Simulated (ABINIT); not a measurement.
# SnO2 (Cassiterite): Bethe-Salpeter spectra with ABINIT

Aim: the absorption spectrum of SnO2 (Cassiterite) with electron-hole interaction, and what each part of the kernel does.

Program: ABINIT 10.8.3. Level of theory: PBE and many-body steps on it, plane waves. Results are calculated unless marked as measured.

Most raw output is cut from this account.

### Step 1. The structure

It takes space group P4_2/mnm (No. 136, tetragonal). The conventional cell has a = 4.738 Å, b = 4.738 Å, c = 3.187 Å, α = 90.00°, β = 90.00°, γ = 90.00°. Nearest to Sn lie 6 O at 2.05 to 2.06 Å. Nearest to O lie 3 Sn at 2.05 to 2.06 Å. Farther neighbours and most contacts between anions are not listed.

The cell and positions come from the Crystallography Open Database and are kept as given unless a step says otherwise.

### Step 2. Empty states on the mesh, 4×4×4 mesh, 75 bands

This step: ABINIT 10.8.3; DFT, PBE, plane waves, norm-conserving pseudopotentials.

The sums over transitions need many empty states on a uniform mesh; this step solves for them.

Input file run.abi:

```
acell 3*1.0 Angstrom
rprim 
  4.738000000000 0.000000000000 0.000000000000
  0.000000000000 4.738000000000 0.000000000000
  0.000000000000 0.000000000000 3.186500000000
ntypat 2
znucl 50 8
natom 6
typat 1 1 2 2 2 2
xred 
  0.000000000000 0.000000000000 0.000000000000
  0.500000000000 0.500000000000 0.500000000000
  0.307100000000 0.307100000000 0.000000000000
  0.192900000000 0.807100000000 0.500000000000
  0.692900000000 0.692900000000 0.000000000000
  0.807100000000 0.192900000000 0.500000000000
pp_dirpath "pseudos"
pseudos "Sn.upf, O.upf"
ecut 42
ngkpt 4 4 4
nshiftk 1
shiftk 0 0 0
kptopt 1
chksymbreak 0
iscf -2
irdden 1
istwfk *1
nband 75
nbdbuf 6
tolwfr 1e-09
nstep 60
prtvol 0
indata_prefix "in"
outdata_prefix "out"
tmpdata_prefix "tmp"
```

Launch:

```bash
> OMP_NUM_THREADS=1 mpirun -n 4 abinit run.abi > log
```

It took 67 s on 4 MPI ranks of Arm Neoverse V1, shared host; peak memory 0.41 GiB.

Numbers from this step:

| Quantity | Value |
| --- | --- |
| gap | 1.284 eV |
| k of the valence top | 0, 0, 0 |
| k of the conduction bottom | 0, 0, 0 |
| least direct gap | 1.284 eV |
| k points computed | 18 |
| lowest point of the top converged band, above the valence top | 31.21 eV |

On this mesh the gap is 1.284 eV.

The density comes from a self-consistent run that is not shown.

### Step 3. Screening, 4×4×4 mesh, 69 bands, screening to 98 eV

The RPA dielectric matrix is built and inverted for each q.

This step: RPA screening on PBE, plane waves, norm-conserving pseudopotentials.

run.abi, as its differences from that of step 2:

```diff
@@ -24,10 +24,11 @@
 chksymbreak 0
-iscf -2
-irdden 1
 istwfk *1
-nband 75
-nbdbuf 6
-tolwfr 1e-09
-nstep 60
-prtvol 0
+occopt 1
+irdwfk 1
+optdriver 3
+nband 69
+ecuteps 3.6
+inclvkb 2
+awtr 1
+symchi 1
 indata_prefix "in"
```

Wall time 2.2 min (4 MPI ranks); peak memory 2.2 GiB.

This step gave:

| Quantity | Value |
| --- | --- |
| ε∞ with local fields, on this mesh, along the program's q direction | 4.505 |
| the same without local fields | 4.700 |
| plasma frequency | 36.20 eV |
| plane waves in the screening matrix | 161 |

Local fields lower ε∞ by 4 %. On a Γ-centred mesh this coarse the value itself is usually too large, while a short band sum pulls it down.

### Step 4. Self-energy, 4×4×4 mesh, 69 bands, screening to 98 eV

The self-energy is evaluated for the states that the input lists, and the levels follow from it, in one-shot runs by the linearised quasiparticle equation.

This step: G0W0 on PBE, plane waves, norm-conserving pseudopotentials.

run.abi, as its differences from that of step 3:

```diff
@@ -27,8 +27,15 @@
 irdwfk 1
-optdriver 3
+optdriver 4
 nband 69
+gwcalctyp 0
+ecutsigx 42
+symsigma 1
+nkptgw 1
+kptgw 
+  0.0000000000 0.0000000000 0.0000000000
+bdgw 
+  32 36
 ecuteps 3.6
-inclvkb 2
-awtr 1
-symchi 1
+irdscr 1
+ppmodel 1
 indata_prefix "in"
```

The job ended after 7 s (4 MPI ranks; peak memory 1.7 GiB; 27 s of CPU time).

This step gave:

```
G0W0 gap on the points computed              : 2.867 eV
starting gap on the mesh                     : 1.284 eV
k of the valence top                         : 0, 0, 0
k of the conduction bottom                   : 0, 0, 0
least direct G0W0 gap on the computed points : 2.867 eV
```

The gap on the mesh goes from 1.28 eV to 2.87 eV, a correction of +1.58 eV.

The gap opens by 1.583 eV; the next steps shift the empty bands rigidly by 1.583 eV.

### Step 5. Excitons

Optical absorption needs the electron-hole interaction, solved here in a basis of vertical transitions on the mesh.

This step: Bethe-Salpeter equation on PBE with a scissors shift, plane waves, norm-conserving pseudopotentials.

run.abi, as its differences from that of step 4:

```diff
@@ -27,15 +27,17 @@
 irdwfk 1
-optdriver 4
-nband 69
-gwcalctyp 0
-ecutsigx 42
-symsigma 1
-nkptgw 1
-kptgw 
-  0.0000000000 0.0000000000 0.0000000000
-bdgw 
-  32 36
+optdriver 99
+bs_calctype 1
+mbpt_sciss 1.583 eV
+bs_loband 24
+nband 36
+bs_exchange_term 1
+bs_coulomb_term 11
+bs_coupling 0
+bs_algorithm 1
+bs_freq_mesh 0 9 0.05 eV
+zcut 0.15 eV
 ecuteps 3.6
+ecutwfn 21
+inclvkb 2
 irdscr 1
-ppmodel 1
 indata_prefix "in"
```

The job ended after 67 s (4 MPI ranks; peak memory 0.76 GiB; 4.4 min of CPU time).

This step gave:

```yaml
direct_gap_of_the_transition_levels: 2.867 eV
transitions_in_the_window: 1408
first_strong_exciton_over_a_fiftieth_of_the_strongest_listed: 3.121 eV
lowest_state: 2.359 eV
binding_of_the_lowest_state_below_the_direct_gap: 0.5080 eV
coulomb_term_of_one_mesh_cell: 0.5468 eV
```

The binding is 0.93 times the screened Coulomb term of one mesh cell (0.55 eV), so it is not shown settled.

The lowest state lies at 2.359 eV, 0.508 eV under the direct gap.

Lines within 3 meV are set at the lowest of them, and the highest group, which the list may cut short, is left out. Exciton lines, with heights relative to the strongest:

```csv
position (eV),lines merged,"oscillator strength, relative"
2.359,1,0.0
3.121,2,100
3.593,2,0.0
3.847,1,0.0
3.944,2,0.2
3.996,1,0.0
4.302,1,0.0
4.360,2,57
4.374,1,0.0
4.385,1,66
4.391,1,0.0
```

The ε₂ has structure finer than the step of the table below, so its rows give means over 0.25 eV, whole bins alone (the curve runs from 0 to 9 eV). Peaks (eV: height): BSE 3.100: 2.92, 4.350: 3.65, 6.000: 3.43, 7.000: 2.72, 8.200: 3.69; no electron-hole interaction 3.650: 2.20, 4.900: 2.50, 6.800: 2.94, 7.550: 2.94, 8.750: 4.00; Kohn-Sham, no shift 2.050: 2.22, 3.300: 2.48, 5.200: 2.93, 5.950: 2.95, 7.200: 4.00, 8.850: 2.05.

Mean over the three Cartesian directions of q; broadening 0.15 eV; transition window only. Limits: finite bands, cutoff and mesh; no spin-orbit coupling; coarse k mesh; exciton not shown settled in the k mesh. The ε₂ by photon energy; means over each step:

```csv
photon energy (eV),BSE,no electron-hole interaction,"Kohn-Sham, no shift"
0.25,0.00492,0.00282,0.0101
0.50,0.0101,0.00571,0.0215
0.75,0.0157,0.00883,0.0361
1.00,0.0223,0.0122,0.0578
1.25,0.0304,0.0162,0.0968
1.50,0.0410,0.0209,0.189
1.75,0.0558,0.0267,0.537
2.00,0.0788,0.0344,1.75
2.25,0.120,0.0452,0.958
2.50,0.211,0.0620,0.355
2.75,0.505,0.0918,0.324
3.00,1.89,0.157,0.639
3.25,1.85,0.365,1.95
3.50,0.587,1.35,1.32
3.75,0.433,1.44,0.936
4.00,0.722,0.450,0.800
4.25,2.38,0.311,0.918
4.50,2.43,0.471,0.922
4.75,1.11,1.47,1.33
5.00,0.992,1.79,2.37
5.25,1.25,0.948,2.77
5.50,1.47,0.824,2.39
5.75,2.36,0.922,2.48
6.00,3.26,0.872,2.71
6.25,2.80,1.16,1.98
6.50,1.95,2.01,2.68
6.75,2.27,2.78,2.97
7.00,2.60,2.47,3.47
7.25,2.25,2.43,3.80
7.50,2.72,2.75,3.37
7.75,3.11,2.14,2.87
8.00,3.41,2.34,2.23
8.25,3.63,2.97,1.67
8.50,3.34,3.26,1.28
8.75,2.06,3.82,1.71
```

### Step 6. Triplet (no exchange term)

run.abi, as its differences from that of step 5:

```diff
@@ -30,5 +30,5 @@
 mbpt_sciss 1.583 eV
-bs_loband 24
+bs_loband 27
 nband 36
-bs_exchange_term 1
+bs_exchange_term 0
 bs_coulomb_term 11
@@ -36,3 +36,3 @@
 bs_algorithm 1
-bs_freq_mesh 0 9 0.05 eV
+bs_freq_mesh 0 7 0.05 eV
 zcut 0.15 eV
```

Wall time 37 s (4 MPI ranks); peak memory 0.76 GiB; 2.5 min of CPU time.

The lowest triplet lies at 2.345 eV; without spin-orbit coupling triplets are dark, so no spectrum is read.

### Step 7. Beyond Tamm-Dancoff

run.abi, as its differences from that of step 6:

```diff
@@ -32,5 +32,5 @@
 nband 36
-bs_exchange_term 0
+bs_exchange_term 1
 bs_coulomb_term 11
-bs_coupling 0
+bs_coupling 1
 bs_algorithm 1
```

It took 1.7 min on 4 MPI ranks; peak memory 0.83 GiB.

Numbers from this step:

```yaml
direct_gap_of_the_transition_levels: 2.867 eV
transitions_in_the_window: 1024
lowest_state: 2.36 eV
binding_of_the_lowest_state_below_the_direct_gap: 0.5070 eV
coulomb_term_of_one_mesh_cell: 0.5468 eV
```

The binding is 0.93 times the screened Coulomb term of one mesh cell (0.55 eV), so it is not shown settled.

The lowest state lies at 2.360 eV, 0.507 eV under the direct gap.

### Step 8. Model screening

run.abi, as its differences from that of step 7:

```diff
@@ -30,9 +30,9 @@
 mbpt_sciss 1.583 eV
-bs_loband 27
+bs_loband 24
 nband 36
 bs_exchange_term 1
-bs_coulomb_term 11
-bs_coupling 1
-bs_algorithm 1
-bs_freq_mesh 0 7 0.05 eV
+bs_coulomb_term 21
+bs_coupling 0
+bs_algorithm 2
+bs_freq_mesh 0 9 0.05 eV
 zcut 0.15 eV
@@ -41,3 +41,6 @@
 inclvkb 2
-irdscr 1
+mdf_epsinf 4.5
+irdden 1
+bs_haydock_niter 300
+bs_haydock_tol -0.02 0
 indata_prefix "in"
```

Wall time 59 s (4 MPI ranks); peak memory 0.76 GiB; 3.9 min of CPU time.

Numbers from this step:

```yaml
direct_gap_of_the_transition_levels: 2.867 eV
transitions_in_the_window: 1408
coulomb_term_of_one_mesh_cell: 0.5468 eV
```

### Step 9. Empty states on the mesh, 4×4×6 mesh, 52 bands

This step: DFT, PBE, plane waves, norm-conserving pseudopotentials.

run.abi, as its differences from that of step 8:

```diff
@@ -19,28 +19,15 @@
 ecut 42
-ngkpt 4 4 4
+ngkpt 4 4 6
 nshiftk 1
-shiftk 0 0 0
-kptopt 1
+shiftk 0.11 0.21 0.31
+kptopt 3
 chksymbreak 0
+iscf -2
+irdden 1
 istwfk *1
-occopt 1
-irdwfk 1
-optdriver 99
-bs_calctype 1
-mbpt_sciss 1.583 eV
-bs_loband 24
-nband 36
-bs_exchange_term 1
-bs_coulomb_term 21
-bs_coupling 0
-bs_algorithm 2
-bs_freq_mesh 0 9 0.05 eV
-zcut 0.15 eV
-ecuteps 3.6
-ecutwfn 21
-inclvkb 2
-mdf_epsinf 4.5
-irdden 1
-bs_haydock_niter 300
-bs_haydock_tol -0.02 0
+nband 52
+nbdbuf 4
+tolwfr 1e-09
+nstep 60
+prtvol 0
 indata_prefix "in"
```

It took 2.6 min on 4 MPI ranks; peak memory 0.75 GiB; 11 min of CPU time.

Numbers from this step:

* gap: 1.616 eV
* k of the valence top: 0.0275, 0.0525, 0.0517
* k of the conduction bottom: 0.0275, 0.0525, 0.0517
* least direct gap: 1.616 eV
* k points computed: 96
* lowest point of the top converged band, above the valence top: 15.15 eV

On this mesh the gap is 1.616 eV.

### Step 10. Denser, shifted k mesh (4×4×6)

This step: Bethe-Salpeter equation on PBE with a scissors shift, plane waves, norm-conserving pseudopotentials.

run.abi, as its differences from that of step 9:

```diff
@@ -24,10 +24,23 @@
 chksymbreak 0
-iscf -2
+istwfk *1
+occopt 1
+irdwfk 1
+optdriver 99
+bs_calctype 1
+mbpt_sciss 1.583 eV
+bs_loband 24
+nband 38
+bs_exchange_term 1
+bs_coulomb_term 21
+bs_coupling 0
+bs_algorithm 2
+bs_freq_mesh 0 9 0.05 eV
+zcut 0.15 eV
+ecuteps 3
+ecutwfn 21
+inclvkb 2
+mdf_epsinf 4.5
 irdden 1
-istwfk *1
-nband 52
-nbdbuf 4
-tolwfr 1e-09
-nstep 60
-prtvol 0
+bs_haydock_niter 300
+bs_haydock_tol -0.02 0
 indata_prefix "in"
```

Wall time 7.2 min (4 MPI ranks); peak memory 2.9 GiB; 29 min of CPU time.

Numbers from this step:

| Property | Result |
| --- | --- |
| direct gap of the transition levels | 3.200 eV |
| transitions in the window | 4224 |
| Coulomb term of one mesh cell | 0.4776 eV |

### Step 11. Empty states on the mesh, 4×4×6 mesh, 52 bands

This step: DFT, PBE, plane waves, norm-conserving pseudopotentials.

run.abi, as its differences from that of step 10:

```diff
@@ -24,23 +24,10 @@
 chksymbreak 0
+iscf -2
+irdden 1
 istwfk *1
-occopt 1
-irdwfk 1
-optdriver 99
-bs_calctype 1
-mbpt_sciss 1.583 eV
-bs_loband 24
-nband 38
-bs_exchange_term 1
-bs_coulomb_term 21
-bs_coupling 0
-bs_algorithm 2
-bs_freq_mesh 0 9 0.05 eV
-zcut 0.15 eV
-ecuteps 3
-ecutwfn 21
-inclvkb 2
-mdf_epsinf 4.5
-irdden 1
-bs_haydock_niter 300
-bs_haydock_tol -0.02 0
+nband 52
+nbdbuf 4
+tolwfr 1e-09
+nstep 60
+prtvol 0
 indata_prefix "in"
```

Wall time 2.5 min (4 MPI ranks); peak memory 0.75 GiB; 10 min of CPU time.

Numbers from this step:

* gap: 1.616 eV
* k of the valence top: 0.0275, 0.0525, 0.0517
* k of the conduction bottom: 0.0275, 0.0525, 0.0517
* least direct gap: 1.616 eV
* k points computed: 96
* lowest point of the top converged band, above the valence top: 15.15 eV

On this mesh the gap is 1.616 eV.

### Step 12. Denser, shifted k mesh (4×4×6)

This step: Bethe-Salpeter equation on PBE with a scissors shift, plane waves, norm-conserving pseudopotentials.

run.abi, as its differences from that of step 11:

```diff
@@ -24,10 +24,23 @@
 chksymbreak 0
-iscf -2
+istwfk *1
+occopt 1
+irdwfk 1
+optdriver 99
+bs_calctype 1
+mbpt_sciss 1.583 eV
+bs_loband 24
+nband 38
+bs_exchange_term 1
+bs_coulomb_term 21
+bs_coupling 0
+bs_algorithm 2
+bs_freq_mesh 0 9 0.05 eV
+zcut 0.15 eV
+ecuteps 3
+ecutwfn 21
+inclvkb 2
+mdf_epsinf 4.5
 irdden 1
-istwfk *1
-nband 52
-nbdbuf 4
-tolwfr 1e-09
-nstep 60
-prtvol 0
+bs_haydock_niter 300
+bs_haydock_tol -0.02 0
 indata_prefix "in"
```

The job ended after 7.2 min (4 MPI ranks; peak memory 2.9 GiB).

Numbers from this step:

| Property | Result |
| --- | --- |
| direct gap of the transition levels | 3.200 eV |
| transitions in the window | 4224 |
| Coulomb term of one mesh cell | 0.4776 eV |

The ε₂ has structure finer than the step of the table below, so its rows give means over 0.25 eV, whole bins alone (the curve runs from 0 to 9 eV). Peaks (eV: height): BSE 3.450: 1.90, 4.900: 2.74, 7.750: 5.22; no electron-hole interaction 3.950: 1.10, 8.700: 4.21; Kohn-Sham, no shift 2.350: 1.09, 7.150: 4.21.

Mean over the three Cartesian directions of q; broadening 0.15 eV; transition window only. Limits: finite bands, cutoff and mesh; no spin-orbit coupling; exciton not shown settled in the k mesh. The ε₂ by photon energy; means over each step:

```csv
photon energy (eV),BSE,no electron-hole interaction,"Kohn-Sham, no shift"
0.25,0.00462,0.00248,0.00661
0.50,0.00941,0.00502,0.0137
0.75,0.0145,0.00768,0.0218
1.00,0.0201,0.0105,0.0319
1.25,0.0266,0.0136,0.0460
1.50,0.0343,0.0171,0.0694
1.75,0.0439,0.0211,0.112
2.00,0.0565,0.0259,0.240
2.25,0.0747,0.0319,0.767
2.50,0.104,0.0398,0.751
2.75,0.159,0.0511,0.604
3.00,0.293,0.0695,0.937
3.25,0.876,0.103,0.770
3.50,1.60,0.185,0.978
3.75,0.945,0.543,1.43
4.00,1.49,0.914,1.46
4.25,1.32,0.544,1.28
4.50,1.53,0.897,1.31
4.75,2.46,0.816,1.63
5.00,2.46,0.855,1.72
5.25,2.08,1.31,1.91
5.50,2.01,1.51,1.97
5.75,2.63,1.36,2.32
6.00,2.70,1.23,2.54
6.25,2.92,1.57,2.55
6.50,3.01,1.66,3.06
6.75,3.66,1.89,3.67
7.00,3.60,1.92,4.08
7.25,3.76,2.21,3.95
7.50,4.48,2.50,3.35
7.75,5.15,2.53,3.49
8.00,4.79,2.84,3.55
8.25,4.26,3.48,3.50
8.50,4.02,3.98,3.98
8.75,4.36,4.11,4.53
```

### Step 13. Negative scissors

run.abi, as its differences from that of step 12:

```diff
@@ -19,6 +19,6 @@
 ecut 42
-ngkpt 4 4 6
+ngkpt 4 4 4
 nshiftk 1
-shiftk 0.11 0.21 0.31
-kptopt 3
+shiftk 0 0 0
+kptopt 1
 chksymbreak 0
@@ -29,18 +29,15 @@
 bs_calctype 1
-mbpt_sciss 1.583 eV
-bs_loband 24
-nband 38
+mbpt_sciss -3.0 eV
+bs_loband 31
+nband 36
 bs_exchange_term 1
-bs_coulomb_term 21
+bs_coulomb_term 11
 bs_coupling 0
-bs_algorithm 2
-bs_freq_mesh 0 9 0.05 eV
+bs_algorithm 1
+bs_freq_mesh 0 1 0.05 eV
 zcut 0.15 eV
-ecuteps 3
+ecuteps 3.6
 ecutwfn 21
 inclvkb 2
-mdf_epsinf 4.5
-irdden 1
-bs_haydock_niter 300
-bs_haydock_tol -0.02 0
+irdscr 1
 indata_prefix "in"
```

The job ended after 13 s (4 MPI ranks; peak memory 0.76 GiB).

The run stopped with an error after 13 s.

The program's words: The integral of the imaginary of dielectric function is negative !!!

The fault put into this input: negative scissors.

### Step 14. The runs together

Times are wall times on 4 MPI ranks of Arm Neoverse V1, shared host. The host was busy with other work, so they are no guide to cost.

```csv
run,mesh,transitions,broadening (eV),direct gap (eV),lowest state (eV),binding (eV),mesh cell's term (eV),tallest peak (eV),height,time
excitons,4×4×4,1408,0.15,2.867,2.359,0.508,0.547,8.20,3.69,67 s
triplet (no exchange term),4×4×4,1024,0.15,2.867,2.345,0.522,0.547,-,-,37 s
beyond Tamm-Dancoff,4×4×4,1024,0.15,2.867,2.360,0.507,0.547,4.40,3.51,1.7 min
model screening,4×4×4,1408,0.15,2.867,-,-,0.547,8.20,3.77,59 s
"denser, shifted k mesh (4×4×6)",4×4×6,4224,0.15,3.200,-,-,0.478,7.75,5.22,7.2 min
"denser, shifted k mesh (4×4×6)",4×4×6,4224,0.15,3.200,-,-,0.478,7.75,5.22,7.2 min
```

### Step 15. Results

```yaml
excitons: lowest state 2.359 eV (not settled in the k mesh)
triplet_no_exchange_term: lowest state 2.345 eV (not settled in the k mesh)
beyond_tamm_dancoff: lowest state 2.360 eV (not settled in the k mesh)
model_screening: tallest peak 8.2 eV
denser_shifted_k_mesh_4x4x6: tallest peak 7.8 eV
denser_shifted_k_mesh_4x4x6: tallest peak 7.8 eV
```

On the 4×4×4 mesh the lowest exciton lies at 2.359 eV, 0.508 eV below the direct gap; one cell of the mesh carries a screened Coulomb term of 0.55 eV by a cubic estimate, rough for this lattice, so this binding is not shown settled. That state is dark or weak; the first strong one lies at 3.121 eV. Bindings below are those of the lowest state. Triplet (no exchange term), against «excitons (4×4×4)»: the lowest state moves by −0.014 eV (keys changed: bs_loband, bs_exchange_term and bs_freq_mesh). Triplets are dark. Beyond Tamm-Dancoff, against «excitons (4×4×4)»: the lowest state stays within 0.01 eV (keys changed: bs_loband, bs_coupling and bs_freq_mesh). Model screening, against «excitons (4×4×4)»: the tallest peak stays (keys changed: bs_coulomb_term, bs_algorithm, irdscr, mdf_epsinf, irdden, bs_haydock_niter and bs_haydock_tol). Denser, shifted k mesh (4×4×6), against «model screening (4×4×4)»: the tallest peak goes from 8.20 eV to 7.75 eV (keys changed: ngkpt, shiftk, kptopt, nband, ecuteps and the band window). Denser, shifted k mesh (4×4×6), against «denser, shifted k mesh (4×4×6)»: the tallest peak stays. For «beyond Tamm-Dancoff» the program prints the energy to 0.01 eV alone, so further digits and smaller shifts mean nothing. A rigid shift treats all transitions alike. In the G0W0 table the openings from the upper filled bands to the empty bands at the same k run from +1.56 to +2.24 eV (median +1.90), where the shift is +1.58 eV, so peaks stand off by such differences. Lines within a few meV of each other can be one level split by numerical noise, or distinct levels. Screening is static and electronic alone, and only transitions inside the band window count. The 4×4×4 mesh is coarse for this cell, which bears on the long-range parts of exchange and screening. The many-body steps are scalar-relativistic: spin-orbit coupling is not in them.

[Paths, hosts, dates, memory and timing lines, banners, echoed tables and standing remarks are left out of the program output.]

[Logs are printed without paths, hosts, clocks, repeated set-up lines and the standing remarks that a program may print on its own settings, such as how far it seeks lower states.]

[Runs of the session that timed out or met a known fault of the program may be left out.]

[Hosts, paths, dates, database ids (printed as entryN), source tags and the programs' standing remarks are cut or masked in the printed files.]

[G0W0 gaps are taken among the corrected bands and points alone; a level outside them can change the order at an edge.]

[Where the unnamed code stands beside ABINIT at settings called matched, ABINIT's density can come from a denser mesh and the files from another edition; pairs whose starting gaps differed by over 0.03 eV were left out, so agreement reads better than it is.]
